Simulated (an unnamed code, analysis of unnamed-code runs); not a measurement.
# V_F (0) in a 48-atom cell of ScOF (P2_1/c), part 2 of 2

How does the lattice of ScOF (P2_1/c) respond to V_F at charge 0, and which states lie at the filling edge? The model is a cell of 48 host atoms with 1 F taken out.

unnamed code; plane-wave PAW DFT, LDA; relaxation and single points of a defect supercell.

So far: Set-up; Relaxing the atoms, LDA.

## 3. Single point

Level of this step: plane-wave PAW DFT, LDA; single point of a neutral defect supercell on the structure relaxed with LDA (unnamed code).

This run also reports how far each state near the gap is spread, and the spin density at the nuclei.

q0_M1.point/input.yaml reads:

```yaml
crystal:
  checkpoint: "../q0_M1.relax_smeared.run"
  host: checkpoint
basis:
  ecutwfc: 420
  xc_grid: 2
hamiltonian:
  xc: lda
kpoints:
  mp_grid: { grid: [1, 1, 1] }
magnetization:
  spin_polarized: true
  initial_magnetization: 1
  spin_locking: { lock_magnetization: hard }
scf:
  occupations: { method: fermi_dirac, width: 0.01 }
  max_iter: 100
output:
  forces: true
  eigenvalues: true
  charged_corrections:
    epsilon: [[3.33, 0.0, -0.09], [0.0, 4.06, 0.0], [-0.09, 0.0, 3.96]]
    static_epsilon: [[9.23, 0.0, -0.78], [0.0, 15.47, 0.0], [-0.78, 0.0, 14.34]]
    defect_position: [0.491538, 0.800134, 0.634296]
  eigenstates: { localisation: true }
  populations: true
  efg: {}
  band_densities: [{ bands: [v1, v1] }, { bands: [c1, c1] }]
  write_density: true
  write_potential: true
  volumetric_format: npy
checkpoint:
  write: "../q0_M1.point.run"
  compress: false
  write_wavefunctions: false
  write_every: 100000
```

Run with:

```sh
$ dft run input.yaml --threads 4 --pin off --max-ram 7536MiB --backend cpu --events-out ev --progress --plain --runs-dir out
```

Numbers of over 12 decimals in the logs are rounded to 6 here.

What it wrote:

```text
[...]
crystal.checkpoint: the structure is that of <dir>, a `relax` run, at its step 6: its result, under lda at a charge of 0 e; 47 atoms read, 0 with a starting moment; no density is read with it (checkpoint.read); crystal.structure_sha256 for this input is
[...]
Crystal: 47 atoms, lattice volume = 523.915 Å³
Basis set: ecut = 420 eV, 10199 PW (Γ), exchange–correlation on 128×120×128 points (8 copies of the dense FFT grid, shifted against one another)
Bands: 236, of which v1, the nominal top of the filled ones, is band 189 counted from 1 (188 counted from 0)
Symmetry: 1 space group operations
[...]
k-points: 1
[...]
Starting moments: Σ|m| = 1 μB on 47 of 47 sites
[...]
SCF iter   1: F=—  HF=-54276.255797 eV  |F-HF|=—  |Δ(HF+E_count)|=         —  Δρ=1.21e-1 (↑1.21e-1 ↓1.18e-1)  dr2=3.77e2  dr2_m=1.18e-1  M=1.000 μB ∫|m|=1.061 μB  β_m=0.30  ethr=3.10e-3  ⟨swp⟩=6.0  Hψ=1562  notcnv=0  defer=54
[...]
SCF iter  14: F=-54312.502362 eV  HF=-54312.502362 eV  |F-HF|=5.59e-9  |Δ(HF+E_count)|=   8.01e-9  Δρ=7.14e-7 (↑7.14e-7 ↓7.11e-7)  dr2=9.64e-9  dr2_m=1.92e-11  M=1.000 μB ∫|m|=1.030 μB  ethr=7.91e-12  ⟨swp⟩=17.0  Hψ=3565  notcnv=0
SCF 1 converged in 14 iterations: F = -54312.502362 eV  dr2 = 9.64e-9
[...]
SCF converged after 14 iterations
[...]
Magnetization: 1.0000 μB (189.0000 up, 188.0000 down)
Absolute magnetization: 1.0310 μB (∫|ρ↑−ρ↓|, with the PAW one-centre terms)
[...]
Per-site moments (μB) at R_I (Å): [(0.067877, 0.839910), (0.00231968, 0.839901), (0.000932106, 0.841713), [... 44 left out ...]
Free energy (F): -54312.502362 eV
[...]
Internal energy: -54312.502362 eV  (E = F + TS)
E sigma→0 (E₀):  -54312.502362 eV
Fermi energy:    11.445520 (↑ 11.636268, ↓ 9.655932) eV
[...]
--- Forces (eV/Å), atoms counted from 1 ---
  atom   1  Sc    -0.00189728     0.00027759    -0.00018640
  atom   2  Sc    -0.00003840     0.00051043     0.00061269
  [... 8 atoms left out ...]
  atom  11  Sc     0.00114121     0.00072131     0.00116644
  [... 2 atoms left out ...]
  atom  14  Sc    -0.00042303     0.00172367     0.00023618
  [... 6 atoms left out ...]
  atom  21  O     -0.00011752    -0.00093585    -0.00076232
  [... 5 atoms left out ...]
  atom  27  O     -0.00002271    -0.00162728    -0.00061388
  [... 9 atoms left out ...]
  atom  37  F      0.00092722    -0.00036992    -0.00037053
  [... 1 atom left out ...]
  atom  39  F     -0.00044236     0.00024471    -0.00047676
  [... 3 atoms left out ...]
  atom  43  F      0.00051322    -0.00009715    -0.00026560
  [... 1 atom left out ...]
  atom  45  F      0.00093951    -0.00120347     0.00047420
  atom  46  F     -0.00019132     0.00013385     0.00016294
  [... 1 atom left out ...]
  max |Σ_I F_I| component: 2.40e-5 eV/Å
--- PAW observables at the nuclei: V_zz in 10²¹ V/m², potentials from the cell's mean, atoms counted from 1 ---
  atom   1  Sc V_zz =    -2.851994   η = 0.7568   by run symmetry: allowed
            electrostatic potential = -2369.685270 V   contact ρ = 48233.969336 e/Å³   contact ρ_s (e/Å³): all electrons +0.330661, valence +0.440637
  [... 18 lines on atoms farther from the defect left out ...]
  atom  11  Sc V_zz =    +3.741501   η = 0.2835   by run symmetry: allowed
[...]
atom  14  Sc V_zz =    +3.839430   η = 0.3948   by run symmetry: allowed
[...]
atom  21  O  V_zz =    -1.026780   η = 0.8731   by run symmetry: allowed
[...]
atom  27  O  V_zz =    +0.843266   η = 0.1728   by run symmetry: allowed
[...]
atom  37  F  V_zz =    -3.394928   η = 0.9948   by run symmetry: allowed
[...]
atom  39  F  V_zz =    -3.415642   η = 0.9075   by run symmetry: allowed
[...]
atom  43  F  V_zz =    -3.988105   η = 0.7607   by run symmetry: allowed
[...]
atom  45  F  V_zz =    -3.628575   η = 0.7666   by run symmetry: allowed
[...]
atom  46  F  V_zz =    -3.336632   η = 0.8843   by run symmetry: allowed
[...]
--- Band table (eV) ---
[...]
--- Löwdin populations: 47 sites ---
  site symbol       q [e]    m [muB]
     0     Sc      9.9365     0.2180
     1     Sc      9.8328     0.0046
  [... 8 atoms left out ...]
    10     Sc      9.9637     0.2985
  [... 2 atoms left out ...]
    13     Sc      9.9484     0.2455
  [... 6 atoms left out ...]
    20      O      6.6490     0.0017
  [... 5 atoms left out ...]
    26      O      6.6497     0.0003
  [... 9 atoms left out ...]
    36      F      7.4573     0.0056
  [... 1 atom left out ...]
    38      F      7.4570     0.0027
  [... 3 atoms left out ...]
    42      F      7.4485     0.0036
  [... 1 atom left out ...]
    44      F      7.4558     0.0047
    45      F      7.4550     0.0067
  [... 1 atom left out ...]
  spilling = 0.002902 (of n_electrons = 377.000000)
--- Band densities, each state counted as filled ---
  window                                       electrons  max residual (eV)  cut levels
  bands: [v1, v1]                    1.000000 + 1.000000             9.7e-5           0
  bands: [c1, c1]                    1.000000 + 1.000000             1.8e-4           0
```

Run time: 11 s. Hardware: 4 threads of Intel Xeon 6975P-C (Granite Rapids), shared host; peak memory 1.2 GiB; 39 s of CPU time.

States next to the filling edge at the first k-point, on the run's own zero (eigenstates.tsv). The participation number counts the atoms that a state is spread over, of 47; bands count from 0.

```
spin  band  energy (eV)  occupation  participation  largest share on  share
down   182        7.331        1.00           18.2               O29   0.10
down   183        7.341        1.00           21.3               O25   0.07
down   184        7.412        1.00           15.5               O27   0.09
down   185        7.431        1.00           14.5               O21   0.11
down   186        7.502        1.00           16.6               O32   0.09
down   187        7.511        1.00           16.7               O23   0.10
down   188       11.797        0.00            9.4              Sc11   0.21
down   189       12.212        0.00           18.6               Sc5   0.10
down   190       12.226        0.00           19.5              Sc13   0.09
down   191       12.260        0.00           22.6               Sc2   0.09
down   192       12.487        0.00           20.4               Sc5   0.10
  up   183        7.336        1.00           21.1               O25   0.07
  up   184        7.406        1.00           15.5               O27   0.09
  up   185        7.427        1.00           14.5               O30   0.11
  up   186        7.497        1.00           16.2               O32   0.09
  up   187        7.508        1.00           16.2               O23   0.10
  up   188       11.094        1.00            7.9              Sc11   0.23
  up   189       12.181        0.00           21.4              Sc14   0.11
  up   190       12.197        0.00           22.8              Sc13   0.07
  up   191       12.240        0.00           23.2               Sc2   0.08
  up   192       12.445        0.00           21.0               Sc5   0.10
  up   193       12.488        0.00           19.9              Sc12   0.10
```

Under LDA at the zone centre alone, the highest filled state is spin up, spread over 8 of 47 atoms, and the lowest empty one, 0.70 eV above it, is spin down, spread over 9 of 47 atoms.

Löwdin populations of the atoms near the centre, and their excess over far atoms of the same element, which can also hold differences between inequivalent host sites (the log counts sites from 0):

```
atom  distance from the centre (Å)  electrons  excess
Sc11                          2.11      9.964   0.130
Sc14                          2.19      9.948   0.114
 Sc1                          2.26      9.937   0.103
 O21                          2.43      6.649   0.002
 F43                          2.49      7.449  -0.008
 F46                          2.65      7.455  -0.002
 F45                          2.70      7.456  -0.001
 F39                          2.72      7.457   0.000
```

The largest moments in the atoms' spheres: Sc11 0.09, Sc14 0.07, Sc1 0.07, F46 0.01, F37 0.01, O21 0.01 μB.

Contact couplings A = (2/3) μ0 ge μB gN μN ρs / (2S h), for each element's most abundant magnetic isotope:

```
atom  isotope  distance from the centre (Å)  contact spin density (e/Å³)  A (MHz)
Sc11     45Sc                          2.11                        0.835    134.6
 F46      19F                          2.65                        0.178    111.0
 F45      19F                          2.70                        0.164    101.9
Sc14     45Sc                          2.19                        0.547     88.1
 F39      19F                          2.72                        0.125     78.2
 F37      19F                          2.75                        0.104     64.8
 F43      19F                          2.49                        0.103     64.0
 F33      19F                          5.07                       0.0922     57.5
 Sc1     45Sc                          2.26                        0.331     53.3
 Sc5     45Sc                          4.03                        0.140     22.6
```

Spin density in the ab plane at fractional z = 0.634, through the centre, with atoms of Sc and O and F within 0.45 Å of it.

Values in e/Å³, 12 rows by 16 columns, each cell a mean:
```
0.000 0.000 0.000 0.000 0.001 0.002 0.007 0.016 0.023 0.019 0.009 0.004 0.002 0.001 0.000 0.000
0.000 0.000 0.000 0.001 0.003 0.008 0.022 0.043 0.052 0.037 0.017 0.007 0.002 0.000 0.000 0.000
0.001 0.002 0.002 0.002 0.004 0.014 0.037 0.063 0.061 0.035 0.014 0.005 0.001 0.001 0.000 0.000
0.001 0.001 0.000 0.000 0.002 0.014 0.042 0.064 0.046 0.019 0.006 0.001 0.000 0.000 0.000 0.001
0.000 0.000 0.000 0.001 0.000 0.007 0.034 0.045 0.016 0.003 0.001 0.000 0.000 0.000 0.000 0.000
0.000 0.000 0.000 0.000 0.000 0.007 0.030 0.012 0.001 0.000 0.002 0.000 0.000 0.000 0.000 0.000
0.000 0.000 0.000 0.000 0.000 0.003 0.010 0.001 0.000 0.001 0.002 0.000 0.000 0.000 0.000 0.000
0.000 0.000 0.000 0.000 0.000 0.001 0.002 0.000 0.000 0.001 0.001 0.000 0.000 0.000 0.000 0.000
0.000 0.000 0.000 0.000 0.000 0.005 0.006 0.000 0.000 0.002 0.000 0.000 0.000 0.000 0.000 0.000
0.000 0.000 0.000 0.000 0.000 0.000 0.000 0.000 0.001 0.002 0.000 0.000 0.000 0.000 0.000 0.000
0.000 0.000 0.000 0.000 0.000 0.000 0.000 0.000 0.001 0.001 0.001 0.003 0.000 0.000 0.000 0.000
0.000 0.000 0.000 0.000 0.000 0.001 0.001 0.003 0.005 0.004 0.002 0.003 0.000 0.000 0.001 0.000
```
Columns run along a (9.4 Å), rows up along b (8.3 Å). Atoms in or near the plane, at fractional coordinates: Sc at (0.38, 0.49), Sc at (0.88, 0.99), Sc at (0.09, 0.76), Sc at (0.59, 0.26), O at (0.38, 0.27), O at (0.88, 0.78), O at (0.13, 0.03), O at (0.63, 0.53), F at (0.99, 0.30).

Valence density in the ab plane at fractional z = 0.634, through the centre, with atoms of Sc and O and F within 0.45 Å of it. It is the smooth field of the valence electrons, not physical close to the nuclei.

Ten steps, logarithmic in the rise over the least value, from '_' (0 e/Å³) to '@' (10 e/Å³), each cell a mean:
```
--++####**--..__________________..........==**##**==
::==++++--..______________________________::==++==::
::--====--..____________________________..::======--
::++**##++::____________________________::==**##**==
==##%%%%##--..________________________..--**%%%%##==
**%%@@%%**::..________________________..==##%%%%**==
**%%%%##==::::....______..__________..::==**##**==--
==**++==--====--............__....::::::--====--::::
::::::--==****==::::--==--::..--====--::::::........
____..--++##**--::==**##**----++####++--..________..
____..--==++==::--**%%%%**==++##@@%%++::..__________
____....::::....==##%%##++--++%%%%##==::____________
..........____..--****++----==****==::..__________..
====::..________::====--::::--====--..__________..--
%%**--..______..--==++++--::--++++==::________..==##
@@##--..______::++##%%**==--**%%%%**--..______--**@@
@@**::______..==##%%%%##==++%%@@%%##--..____..==##@@
++--..______::==##%%##++==**%%@@%%++::....__..--**##
::..__......::--++++==--::++####++------::....::----
....::----::::::----::....--====--==++++--....::----
--::==****==::......____........--++##**==::--++**++
====##%%%%++--..______________..--++**++----++##%%**
==++%%@@%%++::________________..::====--::==##%%%%**
```
Columns run along a (9.4 Å), rows up along b (8.3 Å). Atoms in or near the plane, at fractional coordinates: Sc at (0.38, 0.49), Sc at (0.88, 0.99), Sc at (0.09, 0.76), Sc at (0.59, 0.26), O at (0.38, 0.27), O at (0.88, 0.78), O at (0.13, 0.03), O at (0.63, 0.53), F at (0.99, 0.30).

Electrostatic potential energy in the ab plane at fractional z = 0.634, through the centre, with atoms of Sc and O and F within 0.45 Å of it. With pseudopotentials it is smooth inside the atoms' cores, unlike the true potential.

Ten even steps from '0' (-46 eV) to '9' (14 eV), each cell a mean:
```
87336999999999999999864246
99888999999999999999876678
98777899999999999999988889
86435799999999999999985469
62003799999999999999951148
40004899999999999999941268
41036899999999999999964688
65578889998889999999999998
88888569987678998899999999
99997469863257874479999999
99998798730047730279999999
99999998620158721489999999
99999998754579856899999999
89999999877899988899999999
36999999987899765689999995
14999999732587411479999951
26999999500585100379999941
79999998423774001589999965
99999999778985325799999988
89999999999987678877999877
79866899999999899745987545
78422799999999999767975114
76202899999999999999863004
```
Columns run along a (9.4 Å; values clipped at the 3rd and 97th percentile), rows up along b (8.3 Å). Atoms in or near the plane, at fractional coordinates: Sc at (0.38, 0.49), Sc at (0.88, 0.99), Sc at (0.09, 0.76), Sc at (0.59, 0.26), O at (0.38, 0.27), O at (0.88, 0.78), O at (0.13, 0.03), O at (0.63, 0.53), F at (0.99, 0.30).

From the caveats of place-levels on the LDA run of this state at the zone centre alone, each cut to its opening words:

- charge 0 (1 μB): its only k-point is the zone centre, where a defect's energies can be off by tenths of an eV or more
- charge 0 (1 μB): its displacements don't fall off away from the defect: farther atoms stand 0.015 Å off the host's places
- charge 0 (1 μB): flagged: stability check not made

## 4. What came out

```yaml
charge: 0
total_moment: 1.00 μB, locked in the input
energy_gained_in_the_first_finished_relaxation_of_this_state_as_set_up: 2.16 eV, from the randomly displaced start
largest_displacement_from_the_ideal_sites: 0.09 Å
atoms_nearest_to_the_centre: Sc 2.11, Sc 2.19, Sc 2.26, O 2.43, F 2.49, F 2.65, F 2.70 Å
highest_filled_state_at_the_first_k_point: spin up, spread over 8 of 47 atoms
lowest_empty_state_at_the_first_k_point: 0.70 eV above it, spin down, spread over 9 of 47 atoms
largest_contact_hyperfine_coupling: 135 MHz (45Sc, Sc11)
```

At charge 0 the cell relaxes by 2.16 eV from its start (a figure that depends in part on that start) in its first finished relaxation; after the last one (LDA) atoms stand up to 0.09 Å from the ideal sites; at the first k-point the highest filled state is spread over 8 of 47 atoms and the lowest empty one lies 0.70 eV above it. place-levels (LDA) holds charge 0 at 1 μB, and puts (+1/0) at 3.73 eV above the valence top, with a gap of 4.55 eV. The energy fell by 2.159 eV from the randomly displaced start; against the sites as typed, O21 ends farthest off, by 0.09 Å, once the mean shift is taken out. Keep in mind: sampling at the zone centre alone can move energies of charged and open-shell states by tenths of an eV or more in cells of this size; the images are only 8.3 Å apart; LDA makes the gap too small and tends to spread out bound carriers.

[Logs are printed without paths, hosts, clocks, repeated set-up lines and the standing remarks that a program may print on its own settings, such as how far it seeks lower states.]

[Hosts, paths, dates, database ids (printed as entryN), source tags and the programs' standing remarks are cut or masked in the printed files.]

[A defect's name tells the site on which it was built; relaxed atoms can leave that site.]

[For some hosts the program warned that the k-mesh of the response run may be too coarse for force constants and the static dielectric constant; such warnings are not shown here.]
